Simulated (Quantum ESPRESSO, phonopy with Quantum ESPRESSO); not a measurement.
**RbH (Fm-3m): linear response and finite displacements**

Do displaced supercells give the phonons of RbH (Fm-3m) that linear response gives?

Main program and level: Quantum ESPRESSO 7.5; DFT LDA, scalar-relativistic, plane waves, PseudoDojo norm-conserving pseudopotentials.

The database entry behind the starting cell differs from later determinations by our own check (0.1 to 0.3 % short, probably kX units), so it need not match the best structure at ambient conditions.

### 1. Starting point

The structure is cubic, space group Fm-3m (No. 225). Conventional cell: a = 6.037 Å, b = 6.037 Å, c = 6.037 Å, α = 90.00°, β = 90.00°, γ = 90.00°. Rb has 6 H at 3.02 Å nearest. H has 6 Rb at 3.02 Å nearest. Farther neighbours are not listed.

Structure file:

```cif
data_structure
_symmetry_space_group_name_H-M 'P 1'
_symmetry_Int_Tables_number 1
_cell_length_a 4.2688
_cell_length_b 4.2688
_cell_length_c 4.2688
_cell_angle_alpha 60.000
_cell_angle_beta 60.000
_cell_angle_gamma 60.000
_cell_volume 55.01
loop_
_atom_site_label
_atom_site_type_symbol
_atom_site_fract_x
_atom_site_fract_y
_atom_site_fract_z
_atom_site_occupancy
Rb1 Rb 0.00000 0.00000 0.00000 1
H2 H 0.50000 0.50000 0.50000 1
```

### 2. A probe with smearing

Before anything dear is run, a loose run with smearing shows whether this is a metal and how far the cell is from rest.

probe.in

```
&CONTROL
  calculation = 'scf'
  prefix      = 'x'
  outdir      = './tmp'
  pseudo_dir  = './pseudo'
  tprnfor     = .true.
  tstress     = .true.
  verbosity   = 'high'
/
&SYSTEM
  ibrav       = 2
  celldm(1)   = 11.40827661
  nat         = 2
  ntyp        = 2
  ecutwfc     = 74.0
  occupations = 'smearing'
  smearing    = 'gaussian'
  degauss     = 0.01
/
&ELECTRONS
  conv_thr         = 1.0d-07
  mixing_beta      = 0.7
  electron_maxstep = 100
/
ATOMIC_SPECIES
 Rb     85.4678  Rb.upf
 H       1.0080  H.upf
ATOMIC_POSITIONS crystal
 Rb     0.000000000   0.000000000   0.000000000
 H      0.500000000   0.500000000   0.500000000
K_POINTS automatic
 6 6 6 0 0 0
```

On the command line:

```bash
$ OMP_NUM_THREADS=1 mpirun -n 2 pw.x -nk 2 -in probe.in > probe.out
```

The program printed:

```text
[banners, grids, parts of the stress and lines that vanish by symmetry left out]
Program PWSCF v.7.5
     bravais-lattice index     =            2
     lattice parameter (alat)  =      11.4083  a.u.
[...]
kinetic-energy cutoff     =      74.0000  Ry
     charge density cutoff     =     296.0000  Ry
     scf convergence threshold =      1.0E-07
[...]
Exchange-correlation= SLA  PW   NOGX NOGC
                           (   1   4   0   0   0   0   0)
[...]
48 Sym. Ops., with inversion, found
[...]
(     0          1          0      )
                  (     0          0          1      )
[...]
(  0.0000000  1.0000000  0.0000000 )
                  (  0.0000000  0.0000000  1.0000000 )
[...]
(     1          0         -1      )
                  (     0          0         -1      )
[...]
(  0.0000000 -1.0000000  0.0000000 )
[...]
(     0          1         -1      )
                  (     0          1          0      )
[...]
( -1.0000000  0.0000000  0.0000000 )
                  (  0.0000000  1.0000000  0.0000000 )
[...]
number of k points=    16  Gaussian smearing, width (Ry)=  0.0100
[...]
End of self-consistent calculation
[...]
the Fermi energy is     3.0641 ev
!    total energy              =     -55.39178303 Ry
[...]
convergence has been achieved in   5 iterations
[...]
atom    1 type  1   force =     0.00000000    0.00000000   -0.00000000
     atom    2 type  2   force =     0.00000000    0.00000000   -0.00000000
[...]
Total force =     0.000000     Total SCF correction =     0.000000
[...]
total   stress  (Ry/bohr**3)                   (kbar)     P=      -14.81
[...]
XML data file, charge density, pseudopotentials, collected wavefunctions

   JOB DONE.
```

It took 9 s on 2 MPI ranks of Arm Neoverse N1, shared host.

This step gave:

```yaml
volume_per_atom: 27.50 Å³
pressure: -1.481 GPa
gap_on_the_k_mesh: 2.535 eV
```

A gap of 2.5 eV opens on this mesh, so the crystal is taken as an insulator; the start stands at -1.5 GPa.

### 3. Relaxation

The harmonic expansion starts where the forces on the atoms vanish, and stress shifts the frequencies, so cell and atoms are relaxed with tight thresholds.

relax.in

```
&CONTROL
  calculation   = 'vc-relax'
  prefix        = 'x'
  outdir        = './tmp'
  pseudo_dir    = './pseudo'
  tprnfor       = .true.
  tstress       = .true.
  forc_conv_thr = 2.0d-05
  etot_conv_thr = 1.0d-07
  nstep         = 40
/
&SYSTEM
  ibrav       = 2
  celldm(1)   = 11.40827661
  nat         = 2
  ntyp        = 2
  ecutwfc     = 74.0
  occupations = 'fixed'
  nbnd        = 7
/
&ELECTRONS
  conv_thr         = 1.0d-11
  mixing_beta      = 0.7
  electron_maxstep = 100
/
&IONS
/
&CELL
  press_conv_thr = 0.1
/
ATOMIC_SPECIES
 Rb     85.4678  Rb.upf
 H       1.0080  H.upf
ATOMIC_POSITIONS crystal
 Rb     0.000000000   0.000000000   0.000000000
 H      0.500000000   0.500000000   0.500000000
K_POINTS automatic
 6 6 6 0 0 0
```

On the command line:

```bash
$ OMP_NUM_THREADS=1 mpirun -n 2 pw.x -nk 2 -in relax.in > relax.out
```

The program printed:

```text
[banners, grids, parts of the stress and lines that vanish by symmetry left out]
[banner, memory and clock lines left out]
Program PWSCF v.7.5

[...]
kinetic-energy cutoff     =      74.0000  Ry
     charge density cutoff     =     296.0000  Ry
     scf convergence threshold =      1.0E-11
[...]
energy convergence thresh.=      1.0E-07
     force convergence thresh. =      2.0E-05
     press convergence thresh. =      1.0E-01
     Exchange-correlation= SLA  PW   NOGX NOGC
                           (   1   4   0   0   0   0   0)
[...]
48 Sym. Ops., with inversion, found
[...]
number of k points=    16
[...]
End of self-consistent calculation
[...]
highest occupied, lowest unoccupied level (ev):     1.9994    4.5352
!    total energy              =     -55.39178304 Ry
[...]
convergence has been achieved in  11 iterations
[...]
atom    1 type  1   force =     0.00000000    0.00000000    0.00000000
     atom    2 type  2   force =     0.00000000    0.00000000   -0.00000000
     Total force =     0.000000     Total SCF correction =     0.000000
[...]
total   stress  (Ry/bohr**3)                   (kbar)     P=      -14.76
[...]
number of bfgs steps    =   0
[...]
CELL_PARAMETERS (alat= 11.40827661)
[...]
ATOMIC_POSITIONS (crystal)
Rb               0.0000000000        0.0000000000        0.0000000000
H                0.5000000000        0.5000000000        0.5000000000
[...]
New effective cutoffs (rho, wfc):  296.32   74.35
[...]
End of self-consistent calculation
[...]
highest occupied, lowest unoccupied level (ev):     2.0513    4.5825
!    total energy              =     -55.39205622 Ry
[...]
convergence has been achieved in   5 iterations
[...]
atom    1 type  1   force =    -0.00000000    0.00000000   -0.00000000
     atom    2 type  2   force =     0.00000000    0.00000000    0.00000000
     Total force =     0.000000     Total SCF correction =     0.000000
[...]
total   stress  (Ry/bohr**3)                   (kbar)     P=      -14.09
[...]
number of bfgs steps    =   1
[...]
WARNING: bfgs curvature condition failed, Theta= 0.842
[...]
CELL_PARAMETERS (alat= 11.40827661)
[...]
ATOMIC_POSITIONS (crystal)
Rb              -0.0000000000       -0.0000000000        0.0000000000
H                0.5000000000        0.5000000000        0.5000000000
[...]
New effective cutoffs (rho, wfc):  298.57   74.92
[...]
End of self-consistent calculation
[...]
highest occupied, lowest unoccupied level (ev):     2.1305    4.6543
!    total energy              =     -55.39243925 Ry
[...]
convergence has been achieved in   7 iterations
[...]
atom    1 type  1   force =     0.00000000    0.00000000    0.00000000
     atom    2 type  2   force =     0.00000000    0.00000000    0.00000000
     Total force =     0.000000     Total SCF correction =     0.000000
[...]
total   stress  (Ry/bohr**3)                   (kbar)     P=      -13.04
[...]
number of bfgs steps    =   2
[...]
CELL_PARAMETERS (alat= 11.40827661)
[...]
ATOMIC_POSITIONS (crystal)
[...]
New effective cutoffs (rho, wfc):  301.99   75.77
[...]
End of self-consistent calculation
[...]
!    total energy              =     -55.39413802 Ry
[...]
convergence has been achieved in   8 iterations
[...]
atom    1 type  1   force =    -0.00000000   -0.00000000   -0.00000000
     atom    2 type  2   force =     0.00000000    0.00000000    0.00000000
     Total force =     0.000000     Total SCF correction =     0.000000
[...]
total   stress  (Ry/bohr**3)                   (kbar)     P=       -3.73
[...]
number of bfgs steps    =   5
[...]
New effective cutoffs (rho, wfc):  321.55   80.68
[...]
highest occupied, lowest unoccupied level (ev):     2.9785    5.4013
!    total energy              =     -55.39425060 Ry
[...]
convergence has been achieved in   8 iterations
[...]
atom    1 type  1   force =     0.00000000    0.00000000    0.00000000
     atom    2 type  2   force =     0.00000000    0.00000000    0.00000000
     Total force =     0.000000     Total SCF correction =     0.000000
[...]
total   stress  (Ry/bohr**3)                   (kbar)     P=        0.39
[...]
number of bfgs steps    =   6
[...]
New effective cutoffs (rho, wfc):  320.96   80.53
[...]
highest occupied, lowest unoccupied level (ev):     2.9559    5.3818
!    total energy              =     -55.39425176 Ry
[...]
convergence has been achieved in   6 iterations
[...]
atom    1 type  1   force =     0.00000000   -0.00000000   -0.00000000
     atom    2 type  2   force =    -0.00000000    0.00000000    0.00000000
     Total force =     0.000000     Total SCF correction =     0.000000
[...]
total   stress  (Ry/bohr**3)                   (kbar)     P=       -0.02
[...]
number of bfgs steps    =   7
[...]
CELL_PARAMETERS (alat= 11.40827661)
[...]
ATOMIC_POSITIONS (crystal)
[...]
New effective cutoffs (rho, wfc):  320.98   80.54
[...]
End of self-consistent calculation
[...]
highest occupied, lowest unoccupied level (ev):     2.9567    5.3825
!    total energy              =     -55.39425176 Ry
[...]
convergence has been achieved in   3 iterations
[...]
atom    1 type  1   force =     0.00000000    0.00000000    0.00000000
     atom    2 type  2   force =     0.00000000   -0.00000000   -0.00000000
     Total force =     0.000000     Total SCF correction =     0.000000
[...]
total   stress  (Ry/bohr**3)                   (kbar)     P=        0.00
[...]
bfgs converged in   9 scf cycles and   8 bfgs steps
[...]
End of BFGS Geometry Optimization
     Final enthalpy           =     -55.3942517598 Ry
     File ./tmp/x.bfgs deleted, as requested
[...]
CELL_PARAMETERS (alat= 11.40827661)
[...]
ATOMIC_POSITIONS (crystal)
Rb              -0.0000000000        0.0000000000       -0.0000000000
H                0.5000000000        0.5000000000        0.5000000000
[...]
Final scf calculation at the relaxed structure.
[...]
kinetic-energy cutoff     =      74.0000  Ry
     charge density cutoff     =     296.0000  Ry
     scf convergence threshold =      1.0E-13
[...]
press convergence thresh. =      1.0E-01
     Exchange-correlation= SLA  PW   NOGX NOGC
                           (   1   4   0   0   0   0   0)
[...]
48 Sym. Ops., with inversion, found
[...]
number of k points=    16
[...]
c_bands:  1 eigenvalues not converged
     c_bands:  1 eigenvalues not converged
[...]
End of self-consistent calculation
[...]
highest occupied, lowest unoccupied level (ev):     2.9567    5.3825
!    total energy              =     -55.39423360 Ry
[...]
convergence has been achieved in  10 iterations
[...]
atom    1 type  1   force =    -0.00000000    0.00000000   -0.00000000
     atom    2 type  2   force =     0.00000000   -0.00000000    0.00000000
     Total force =     0.000000     Total SCF correction =     0.000000
[...]
total   stress  (Ry/bohr**3)                   (kbar)     P=       -0.03
[...]
XML data file, charge density, pseudopotentials, collected wavefunctions
```

Elapsed: 79 s, on 2 MPI ranks; 2.5 min of CPU time.

Relaxation path:

| step | energy less that of the first step (eV) | largest force (eV/Å) | pressure (GPa) | volume (Å³) |
| --- | --- | --- | --- | --- |
| 1 | 0.0000 | 0.0000 | -1.48 | 55.01 |
| 2 | -0.0037 | 0.0000 | -1.41 | 54.59 |
| 3 | -0.0089 | 0.0000 | -1.30 | 53.98 |
| 4 | -0.0159 | 0.0000 | -1.14 | 53.06 |
| 5 | -0.0243 | 0.0000 | -0.86 | 51.71 |
| 6 | -0.0320 | 0.0000 | -0.37 | 49.73 |
| 7 | -0.0336 | 0.0000 | 0.04 | 48.30 |
| 8 | -0.0336 | 0.0000 | 0.00 | 48.43 |
| 9 | -0.0336 | 0.0000 | 0.00 | 48.42 |
| 10 | -0.0333 | 0.0000 | 0.00 | 48.42 |

| conventional cell, symmetrised | before | after | change |
| --- | --- | --- | --- |
| a (Å) | 6.037 | 5.786 | -4.2 % |
| b (Å) | 6.037 | 5.786 | -4.2 % |
| c (Å) | 6.037 | 5.786 | -4.2 % |
| volume (Å³/atom) | 27.50 | 24.21 | -12.0 % |

Final coordinates:

```
CELL_PARAMETERS angstrom
-2.89298 0.00000 2.89298
0.00000 2.89298 2.89298
-2.89298 2.89298 0.00000
ATOMIC_POSITIONS crystal
Rb 0.00000 0.00000 0.00000
H 0.50000 0.50000 0.50000
```

The last row of the table of steps is pw.x's closing run on a basis chosen anew for the final cell, so its energy can jump.

This step gave:

```yaml
volume_per_atom: 24.21 Å³
pressure: -0.003000 GPa
gap_on_the_k_mesh: 2.426 eV
```

The volume changes by -12.0 % from the cell with which this run began.

### 4. Self-consistent run for the response

Perturbation theory inherits every error of the wavefunctions, so the threshold is set near the limit of the arithmetic. With a gap, occupations are fixed, which also allows the response to an electric field.

scf.in

```
&CONTROL
  calculation = 'scf'
  prefix      = 'x'
  outdir      = './tmp'
  pseudo_dir  = './pseudo'
  tprnfor     = .true.
  tstress     = .true.
/
&SYSTEM
  ibrav       = 2
  celldm(1)   = 10.93387634
  nat         = 2
  ntyp        = 2
  ecutwfc     = 74.0
  occupations = 'fixed'
  nbnd        = 7
/
&ELECTRONS
  conv_thr         = 1.0d-12
  mixing_beta      = 0.7
  electron_maxstep = 100
/
ATOMIC_SPECIES
 Rb     85.4678  Rb.upf
 H       1.0080  H.upf
ATOMIC_POSITIONS crystal
 Rb     0.000000000   0.000000000   0.000000000
 H      0.500000000   0.500000000   0.500000000
K_POINTS automatic
 6 6 6 0 0 0
```

On the command line:

```bash
$ OMP_NUM_THREADS=1 mpirun -n 2 pw.x -nk 2 -in scf.in > scf.out
```

The program printed:

```text
[banners, grids, parts of the stress and lines that vanish by symmetry left out]
[banner, memory and clock lines left out]
Program PWSCF v.7.5

[...]
kinetic-energy cutoff     =      74.0000  Ry
     charge density cutoff     =     296.0000  Ry
     scf convergence threshold =      1.0E-12
[...]
Exchange-correlation= SLA  PW   NOGX NOGC
                           (   1   4   0   0   0   0   0)
[...]
48 Sym. Ops., with inversion, found
[...]
number of k points=    16
[...]
End of self-consistent calculation
[...]
highest occupied, lowest unoccupied level (ev):     2.9567    5.3825
!    total energy              =     -55.39423360 Ry
[...]
convergence has been achieved in  10 iterations
[...]
atom    1 type  1   force =     0.00000000   -0.00000000    0.00000000
     atom    2 type  2   force =     0.00000000    0.00000000    0.00000000
     Total force =     0.000000     Total SCF correction =     0.000000
[...]
total   stress  (Ry/bohr**3)                   (kbar)     P=       -0.03
[...]
XML data file, charge density, pseudopotentials, collected wavefunctions
```

It took 11 s on 2 MPI ranks.

The cell stands at -0.0030 GPa, close enough for phonons.

(Continued in part 2 of 4.)

[Host names and launcher messages were left out of these logs when they were recorded.]

[Logs are printed without paths, hosts, clocks, repeated set-up lines and the standing remarks that a program may print on its own settings, such as how far it seeks lower states.]

[Hosts, paths, dates, database ids (printed as entryN), source tags and the programs' standing remarks are cut or masked in the printed files.]
